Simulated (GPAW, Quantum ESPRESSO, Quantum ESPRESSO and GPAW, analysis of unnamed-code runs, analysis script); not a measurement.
**Do two programs agree on B_Al in AlN (P6_3mc)? (Quantum ESPRESSO and GPAW)**

How far apart do two plane-wave programs put the levels and formation energies of B_Al in AlN (P6_3mc)? Both take a cell of 72 host atoms with 1 Al taken out and 1 B put in.

Calculated with Quantum ESPRESSO and GPAW; two programs on one cell.

## Step 1: Starting point

The cell holds 72 atoms: 35 Al, 36 N and 1 B. Cell: a = 9.345 Å, b = 9.345 Å, c = 9.978 Å, α = 90.0°, β = 90.0°, γ = 120.0°. It derives from AlN (space group P6_3mc). Nearest the centre at fractional (0.444, 0.556, 0.500): B34 at 0.00 Å, N11 at 1.89 Å, N43 at 1.89 Å, N35 at 1.89 Å, N40 at 1.90 Å, Al9 at 3.08 Å, Al13 at 3.08 Å, Al41 at 3.08 Å.

As a file:

```xyz
72
Lattice="9.3450 0.0000 0.0000 -4.6725 8.0930 0.0000 0.0000 0.0000 9.9778" Properties=species:S:1:pos:R:3 pbc="T T T"
Al    1.5575    0.8992    2.4901
Al    0.0000    1.7984    4.9845
N     1.5575    0.8992    4.3946
N     0.0000    1.7984    1.9002
Al    1.5575    0.8992    7.4790
Al    0.0000    1.7984    9.9734
N     1.5575    0.8992    9.3835
N     0.0000    1.7984    6.8891
Al    0.0000    3.5969    2.4901
Al   -1.5575    4.4961    4.9845
N     0.0000    3.5969    4.3946
N    -1.5575    4.4961    1.9002
Al    0.0000    3.5969    7.4790
Al   -1.5575    4.4961    9.9734
N     0.0000    3.5969    9.3835
N    -1.5575    4.4961    6.8891
Al   -1.5575    6.2945    2.4901
Al   -3.1150    7.1938    4.9845
N    -1.5575    6.2945    4.3946
N    -3.1150    7.1938    1.9002
Al   -1.5575    6.2945    7.4790
Al   -3.1150    7.1938    9.9734
N    -1.5575    6.2945    9.3835
N    -3.1150    7.1938    6.8891
Al    4.6725    0.8992    2.4901
Al    3.1150    1.7984    4.9845
N     4.6725    0.8992    4.3946
N     3.1150    1.7984    1.9002
Al    4.6725    0.8992    7.4790
Al    3.1150    1.7984    9.9734
N     4.6725    0.8992    9.3835
N     3.1150    1.7984    6.8891
Al    3.1150    3.5969    2.4901
B     1.5575    4.4961    4.9845
N     3.1150    3.5969    4.3946
N     1.5575    4.4961    1.9002
Al    3.1150    3.5969    7.4790
Al    1.5575    4.4961    9.9734
N     3.1150    3.5969    9.3835
N     1.5575    4.4961    6.8891
Al    1.5575    6.2945    2.4901
Al    0.0000    7.1938    4.9845
N     1.5575    6.2945    4.3946
N     0.0000    7.1938    1.9002
Al    1.5575    6.2945    7.4790
Al    0.0000    7.1938    9.9734
N     1.5575    6.2945    9.3835
N     0.0000    7.1938    6.8891
Al    7.7875    0.8992    2.4901
Al    6.2300    1.7984    4.9845
N     7.7875    0.8992    4.3946
N     6.2300    1.7984    1.9002
Al    7.7875    0.8992    7.4790
Al    6.2300    1.7984    9.9734
N     7.7875    0.8992    9.3835
N     6.2300    1.7984    6.8891
Al    6.2300    3.5969    2.4901
Al    4.6725    4.4961    4.9845
N     6.2300    3.5969    4.3946
N     4.6725    4.4961    1.9002
Al    6.2300    3.5969    7.4790
Al    4.6725    4.4961    9.9734
N     6.2300    3.5969    9.3835
N     4.6725    4.4961    6.8891
Al    4.6725    6.2945    2.4901
Al    3.1150    7.1938    4.9845
N     4.6725    6.2945    4.3946
N     3.1150    7.1938    1.9002
Al    4.6725    6.2945    7.4790
Al    3.1150    7.1938    9.9734
N     4.6725    6.2945    9.3835
N     3.1150    7.1938    6.8891
```

Screening for the image-charge correction: ε∞ = (4.51, 4.51, 4.73) along x, y and z, ε0 = (8.19, 8.19, 9.69) along x, y and z, from a response run on this crystal (DFPT, PBEsol, ph.x of Quantum ESPRESSO) at that run's own cell.

The cell's shortest repeat is 9.3 Å.

## Step 2: Quantum ESPRESSO: the charge states

Each charge needs its own total energy at its own relaxed structure. The first state starts from small random displacements of the atoms near the defect, and the others from the structure of a charge already relaxed. A uniform background keeps charged cells neutral.

Method: Quantum ESPRESSO plane-wave DFT, PBEsol, GBRV 1.5 PBEsol potentials. One state in full; the table below says how the others differ.

Input file pw.in:

```
&CONTROL
  calculation = 'relax'
  prefix = 'pwscf'
  outdir = './tmp'
  pseudo_dir = './pseudo'
  tprnfor = .true.
  disk_io = 'low'
  nstep = 70
  forc_conv_thr = 0.00097
  etot_conv_thr = 0.0001
/
&SYSTEM
  ibrav = 0
  nat = 72
  ntyp = 3
  ecutwfc = 40
  ecutrho = 324
  nbnd = 149
  occupations = 'fixed'
  nspin = 2
  starting_magnetization(1) = 0.1667
  starting_magnetization(2) = 0.1
  starting_magnetization(3) = 0.1667
  tot_magnetization = 1
  tot_charge = -1
  nosym = .true.
/
&ELECTRONS
  conv_thr = 7d-08
  electron_maxstep = 100
  mixing_beta = 0.3
/
&IONS
  ion_dynamics = 'bfgs'
/
ATOMIC_SPECIES
Al    26.9815 al_pbesol_v1.uspp.F.UPF
N     14.0070 n_pbesol_v1.2.uspp.F.UPF
B     10.8100 b_pbesol_v1.4.uspp.F.UPF
CELL_PARAMETERS angstrom
   9.3449669907   -0.0000000009    0.0000000000
  -4.6724836458    8.0929788935    0.0000000000
   0.0000000000    0.0000000000    9.9778323650
ATOMIC_POSITIONS crystal
Al     0.2223029077    0.1114440585    0.2498307525
Al     0.1164471055    0.2259607568    0.5001176768
[... 6 atom lines left out ...]
Al     0.2278698194    0.4471747806    0.2543784201
Al     0.1167205819    0.5574284127    0.5000955640
N      0.2480036635    0.4578704800    0.4480411210
[... 1 atom line left out ...]
Al     0.2251838927    0.4456998910    0.7433793197
[... 19 atom lines left out ...]
Al     0.5527973290    0.4473357579    0.2544326504
B      0.4448431856    0.5555203735    0.5038789391
N      0.5429575188    0.4575412719    0.4481589769
[... 1 atom line left out ...]
Al     0.5546654717    0.4458172746    0.7434162305
[... 2 atom lines left out ...]
N      0.4449568527    0.5553739319    0.6686292383
Al     0.5525199541    0.7719867783    0.2543975984
[... 1 atom line left out ...]
N      0.5422637291    0.7521653441    0.4480554973
[... 1 atom line left out ...]
Al     0.5544072089    0.7750905009    0.7433726527
[... 26 atom lines left out ...]
N      0.7785312331    0.8886294861    0.6900878144
K_POINTS crystal
1
0.25 0.25 0.25 1.0
```

Input file pp_potential.in:

```
&INPUTPP
  prefix = 'pwscf'
  outdir = './tmp'
  filplot = 'potential.dat'
  plot_num = 11
/
&PLOT
  nfile = 1
  filepp(1) = 'potential.dat'
  iflag = 3
  output_format = 6
  fileout = 'potential.cube'
/
```

Started as:

```sh
OMP_NUM_THREADS=1 mpirun -n 8 pw.x -in pw.in > pw.out
OMP_NUM_THREADS=1 mpirun -n 8 pp.x -in pp_potential.in > pp_potential.out
```

Log:

```text
[shortened: banners, details of potentials and solvers, and blank lines are left out]
     Message from routine setup:
     the system is metallic, specify occupations
     bravais-lattice index     =            0
     lattice parameter (alat)  =      17.6594  a.u.
     unit-cell volume          =    5092.3587 (a.u.)^3
     number of atoms/cell      =           72
     number of atomic types    =            3
     number of electrons       =       289.00 (up: 145.00, down: 144.00)
     number of Kohn-Sham states=          149
     kinetic-energy cutoff     =      40.0000  Ry
     charge density cutoff     =     324.0000  Ry
     scf convergence threshold =      7.0E-08
     mixing beta               =       0.3000
     number of iterations used =            8  plain     mixing
     energy convergence thresh.=      1.0E-04
     force convergence thresh. =      9.7E-04
     Exchange-correlation= SLA  PW   PSX  PSC
                           (   1   4  10   8   0   0   0)
[...]
k = 0.2500 0.4330 0.2341 ( 21770 PWs)   bands (ev):
    -8.0412  -7.7661  -7.5981  -7.5188  -7.2893  -7.1606  -6.8706  -6.7633
[...]
highest occupied, lowest unoccupied level (ev):    11.1810   11.7376
!    total energy              =    -969.73266808 Ry
     estimated scf accuracy    <          1.8E-10 Ry
[...]
total magnetization       =     1.00 Bohr mag/cell
     absolute magnetization    =     1.06 Bohr mag/cell
     convergence has been achieved in   8 iterations
     Forces acting on atoms (cartesian axes, Ry/au):
     atom    1 type  1   force =    -0.00020119    0.00006261   -0.00000372
[...]
Total force =     0.003594     Total SCF correction =     0.000016
[...]
bfgs converged in  15 scf cycles and  14 bfgs steps
[...]
End of BFGS Geometry Optimization
     Final energy             =    -969.7326680770 Ry
[...]
ATOMIC_POSITIONS (crystal)
Al               0.2229747056        0.1117090624        0.2506278159
[...]
JOB DONE.
```

The job ended after 10 min (8 MPI ranks of Arm Neoverse V2, shared host; peak memory 2.4 GiB; 83 min of CPU time).

The runs, on 8 MPI ranks of Arm Neoverse V2, shared host:

| charge | moment held (μB) | k-points | occupations | outcome | force calls | largest force component (eV/Å) | time |
| --- | --- | --- | --- | --- | --- | --- | --- |
| 0 | no spin | one point at (¼, ¼, ¼) | fixed | converged | 12 | 0.015 | 3.6 min |
| −1 | 1 | one point at (¼, ¼, ¼) | fixed | converged | 15 | 0.024 | 10 min |
| +1 | 1 | one point at (¼, ¼, ¼) | fixed | converged | 5 | 0.016 | 3.4 min |

## Step 3: GPAW: the charge states

Each charge needs its own total energy at its own relaxed structure. GPAW starts from the structures that Quantum ESPRESSO relaxed in the same cell. A uniform background keeps charged cells neutral.

Method: GPAW plane-wave PAW DFT, PBEsol. One state in full; the table below says how the others differ.

Input file run.py:

```python
import numpy as np
from ase.io import read, write
from ase.parallel import parprint, world
from gpaw import GPAW, PW
from gpaw import setup_paths
from ase.optimize import BFGS

setup_paths.insert(0, '.')
atoms = read('POSCAR')
magmoms = np.zeros(len(atoms))
magmoms[[33, 42, 10, 34, 39]] = 1 / 5
atoms.set_initial_magnetic_moments(magmoms)
calc = GPAW(mode=PW(550),
            xc='PBEsol',
            kpts=[[0.25, 0.25, 0.25]],
            charge=-1,
            occupations={'name': 'fermi-dirac', 'width': 0.001, 'fixmagmom': True},
            nbands=153,
            convergence={'density': 1e-05, 'forces': 0.001},
            maxiter=150,
            symmetry='off',
            txt='gpaw.txt')
atoms.calc = calc
opt = BFGS(atoms, trajectory='relax.traj', logfile='-')
done = opt.run(fmax=0.025, steps=80)
parprint('Converged:', done)
energy = atoms.get_potential_energy()
forces = atoms.get_forces()
parprint(f'Energy: {energy:.6f} eV, largest force {np.linalg.norm(forces, axis=1).max():.4f} eV/A')
calc.write('gs.gpw')
write('final.xyz', atoms)
parprint('Moments:', atoms.get_magnetic_moments().round(3))
for s in range(calc.get_number_of_spins()):
    parprint('Levels (eV), spin', s, calc.get_eigenvalues(kpt=0, spin=s)[-16:].round(3))
field = calc.get_electrostatic_potential()
if world.rank == 0:
    np.save('potential.npy', field)
field = calc.get_pseudo_density()
if world.rank == 0:
    np.save('density.npy', field)
field = calc.get_pseudo_density(spin=0) - calc.get_pseudo_density(spin=1)
if world.rank == 0:
    np.save('spin.npy', field)
```

Input file POSCAR:

```
Al N  Al N  Al N  Al N  Al N  Al N  Al N  Al N  Al B  N  Al N  Al N  Al N  Al N  Al N  Al N  Al N  Al N  Al N 
 1.0000000000000000
     9.3449669903622752   -0.0000000007526565    0.0000000000000000
    -4.6724836453524281    8.0929788937138198    0.0000000000000000
    -0.0000000000000000   -0.0000000000000000    9.9778323648025804
 Al  N   Al  N   Al  N   Al  N   Al  N   Al  N   Al  N   Al  N   Al  B   N   Al  N   Al  N   Al  N   Al  N   Al  N   Al  N   Al  N   Al  N   Al  N  
   2   2   2   2   2   2   2   2   2   2   2   2   2   2   2   2   1   1   2   2   2   2   2   2   2   2   2   2   2   2   2   2   2   2   2   2   2
Direct
  0.2229747055566443  0.1117090624042463  0.2506278158920228
  0.1182233983912792  0.2269772594428807  0.4994313810325920
[... 6 atom lines left out ...]
  0.2280951553368558  0.4478735428158502  0.2552100743279189
[... 1 atom line left out ...]
  0.2476696490454034  0.4592265218760062  0.4488943073581734
[... 1 atom line left out ...]
  0.2249514893243161  0.4461348838479542  0.7443920893876441
[... 19 atom lines left out ...]
  0.5552909665191559  0.4445376239392437  0.2590565235013860
  0.4421205608729400  0.5580342727897603  0.5032052279099556
  0.5342154222320914  0.4657195356429584  0.4507856503369252
[... 1 atom line left out ...]
  0.5540577965423542  0.4461292268447361  0.7418132848679091
[... 2 atom lines left out ...]
  0.4434785969098384  0.5568455820771117  0.6710910460189086
  0.5520184898101064  0.7717705060255632  0.2550676364990759
  0.4420273626222685  0.8807730191273805  0.5010381919653740
  0.5406562829261998  0.7521363553045034  0.4486218855561457
[... 1 atom line left out ...]
  0.5540414648119995  0.7752676606298509  0.7447691415100147
[... 26 atom lines left out ...]
  0.7778670816977001  0.8883710829630684  0.6901256634686509
```

Started as:

```sh
gpaw-setup -f PBEsol Al B N
OMP_NUM_THREADS=1 mpirun -n 8 gpaw python run.py > stdout
```

Log:

```text
[shortened: banners, details of potentials and solvers, and blank lines are left out]
Input parameters:
  mode=PW(ecut=550.0),
  charge=-1,
  convergence={'density': 1e-05, 'forces': 0.001},
  kpts=KPoints(kpts=array([[0.25, 0.25, 0.25]])),
  maxiter=150,
  nbands=153,
  occupations=Occupations(name='fermi-dirac', width=0.001, fixmagmom=True),
  symmetry=Symmetry(point_group=False, time_reversal=False),
  xc=XC(name='PBEsol')
Atoms  # Å, Bohr magnetons
|    | symbol |         x |        y |        z |    initial magnetic moments |
|  0 |     Al |  1.561732 | 0.904059 | 2.500722 | ( 0.0000,  0.0000,  0.0000) |
[... left out ...]
Unit cell  # Å
| periodic |         x |         y |        z |  lengths |     angles |
|      yes |  9.344967 | -0.000000 | 0.000000 | 9.344967 |  90.000000 |
|      yes | -4.672484 |  8.092979 | 0.000000 | 9.344967 |  90.000000 |
|      yes | -0.000000 | -0.000000 | 9.977832 | 9.977832 | 120.000001 |
Number of symmetries: 1
[...]
Gap: 0.586 eV
[... left out ...]
Forces  # eV/Ang
|        x |        y |        z |
[... left out ...]
SCF iterations
|iter     | |      energy | eigst |  dens |force |  magmom |
[... left out ...]
Converged in 8 steps
[...]
Energy contributions relative to reference atoms: (reference = -284455.251016)
Energy contributions:
  Kinetic:         534.960156
  Coulomb:        -436.710399
  Zero:             -1.800571
  External:          0.000000
  Xc:             -638.449423
  Entropy:          -0.000000
[...]
Free energy:    -542.000237
  Extrapolated:   -542.000237
[...]
Total magnetic moment: (0.000000, 0.000000, 0.999999)
Local magnetic moments
|        x |        y |         z |
| 0.000000 | 0.000000 |  0.002904 |  # Al   0
[... left out ...]
Fermi levels: 10.514, 9.460
[...]
| band index |      eig [eV] | occ [0-1] |      eig [eV] | occ [0-1] |
|          0 |        -9.030 |     1.000 |        -9.009 |     1.000 |
[... left out ...]
Gap: 0.584 eV
[... left out ...]
Forces  # eV/Ang
|        x |        y |        z |
| -0.00136 |  0.00319 | -0.00223 |  # Al   0
[key lines of the parts left out:]
dipole moment: (-1.037843, -4.683639, 107.481931)  # |e|*Ang
```

The runs, on 8 MPI ranks of Arm Neoverse V2, shared host:

| charge | moment held (μB) | k-points | occupations | outcome | force calls | largest force component (eV/Å) |
| --- | --- | --- | --- | --- | --- | --- |
| 0 | no spin | one point at (¼, ¼, ¼) | 0.001 eV wide | converged | 3 | 0.011 |
| −1 | 1 | one point at (¼, ¼, ¼) | 0.001 eV wide | converged | 17 | 0.019 |
| +1 | 1 | one point at (¼, ¼, ¼) | 0.001 eV wide | converged | 3 | 0.014 |

## Step 4: Corrections

A charged cell interacts with its periodic copies and the background. The energy of a point charge, screened by the host's static dielectric constant, removes the leading part. The potential at far atoms (Gaussian weight of 0.7 Å), less the host's and less the model's, gives a shift, which enters times the charge. Each program has its own host run, band edges and elemental references.

Quantum ESPRESSO, by state, in eV:

| charge | moment (μB) | energy over the host, electrons at the valence top | point-charge term | shift at far sites | its spread | correction |
| --- | --- | --- | --- | --- | --- | --- |
| 0 | 0 | 6.311 | 0.000 | -0.035 | 0.044 | 0.000 |
| −1 | 1 | 10.976 | 0.261 | 0.024 | 0.083 | 0.237 |
| +1 | 1 | 6.598 | 0.261 | -0.128 | 0.058 | 0.133 |

GPAW, by state, in eV:

| charge | moment (μB) | energy over the host, electrons at the valence top | point-charge term | shift at far sites | its spread | correction |
| --- | --- | --- | --- | --- | --- | --- |
| 0 | 0 | -0.970 | 0.000 | -0.024 | 0.047 | 0.000 |
| −1 | 1 | 3.675 | 0.261 | 0.042 | 0.074 | 0.219 |
| +1 | 1 | -0.699 | 0.261 | -0.115 | 0.060 | 0.145 |

## Step 5: Side by side

Gap and levels in eV, each from its own valence top; in brackets without the correction:

| program | gap | (+1/0) | (0/−1) |
| --- | --- | --- | --- |
| Quantum ESPRESSO | 4.075 | -0.420 (-0.286) | 4.902 (4.665) |
| GPAW | 4.046 | -0.417 (-0.271) | 4.865 (4.646) |

Formation energies in eV, Fermi level at the valence top, the exchanged atoms taken from or given to their elements:

| charge | Quantum ESPRESSO | GPAW | difference |
| --- | --- | --- | --- |
| +1 | 2.547 | 2.439 | -0.108 |
| 0 | 2.127 | 2.022 | -0.105 |
| −1 | 7.029 | 6.887 | -0.142 |

## Step 6: What came out

| Item | Value |
| --- | --- |
| difference in the gap | 0.029 eV |
| largest difference in a level | 0.037 eV |
| largest difference in a formation energy | 0.142 eV |

The corrected levels differ by at most 0.037 eV, at (0/−1), the gaps by 0.029 eV and the formation energies by 0.142 eV. Quantum ESPRESSO gives no stable level inside the gap between charges −1 and +1 (the lowest state changes at (+1/0) -0.42 and (0/−1) 4.90 eV), in a gap of 4.08 eV. GPAW gives no stable level inside the gap between charges −1 and +1 (the lowest state changes at (+1/0) -0.42 and (0/−1) 4.86 eV), in a gap of 4.05 eV. From the first structures the second relaxations gained at most 0.010 eV. The remarks that follow take the numbers of Quantum ESPRESSO. Of the steps between neighbouring charges, (+1/0) (-0.42 eV) and (0/−1) (4.90 eV) lie outside the gap. Where such a step puts a carrier into a host band, it costs more at these k-points than at the band edge (no band-filling term is applied), and its value means little; where the carrier stays bound, the too small gap or a large relaxation puts the step outside. At charge +1 the farther half of the atoms holds 45 % of the site moments, so the unpaired carrier is spread over the cell. At this k-point the host supercell misses the unit cell's energy on a dense mesh by 0.016 eV an atom, so the levels may move on a mesh. At charge +1 the lowest empty level stands within 0.1 eV of the host's valence top or under it, so that hole isn't clearly bound. Under N-rich conditions the lowest formation energy of the charges run is negative for Fermi levels from 0.00 to 4.08 eV. The foreign element is taken from its own standard phase; compounds that it forms with the host's elements would lower its chemical potential, for oxides and fluorides by several eV, and raise these energies as much. Where the chemical potentials rest on the N2 molecule, as in the limit rich in that element, it is taken at 0 K, with no correction of the binding and no zero-point energy. Core time for the states listed: 2.3 h with Quantum ESPRESSO, the first from displaced ideal sites and the others chained to it, on shared hosts. Agreement tests the programs, not the model: both share the functional, the cell, the sampling and the correction. Limits: one k-point off the zone centre stands for the whole zone; PBEsol makes the gap too small and tends to spread out bound carriers.

[Logs are printed without paths, hosts, clocks, repeated set-up lines and the standing remarks that a program may print on its own settings, such as how far it seeks lower states.]

[Hosts, paths, dates, database ids (printed as entryN), source tags and the programs' standing remarks are cut or masked in the printed files.]

[Where a table of states has a column of steps, it counts the stored structures, which are thinned; the runs took as many ionic steps or more.]

[For some hosts the program warned that the k-mesh of the response run may be too coarse for force constants and the static dielectric constant; such warnings are not shown here.]

[This study's Quantum ESPRESSO runs used version 7.5.]
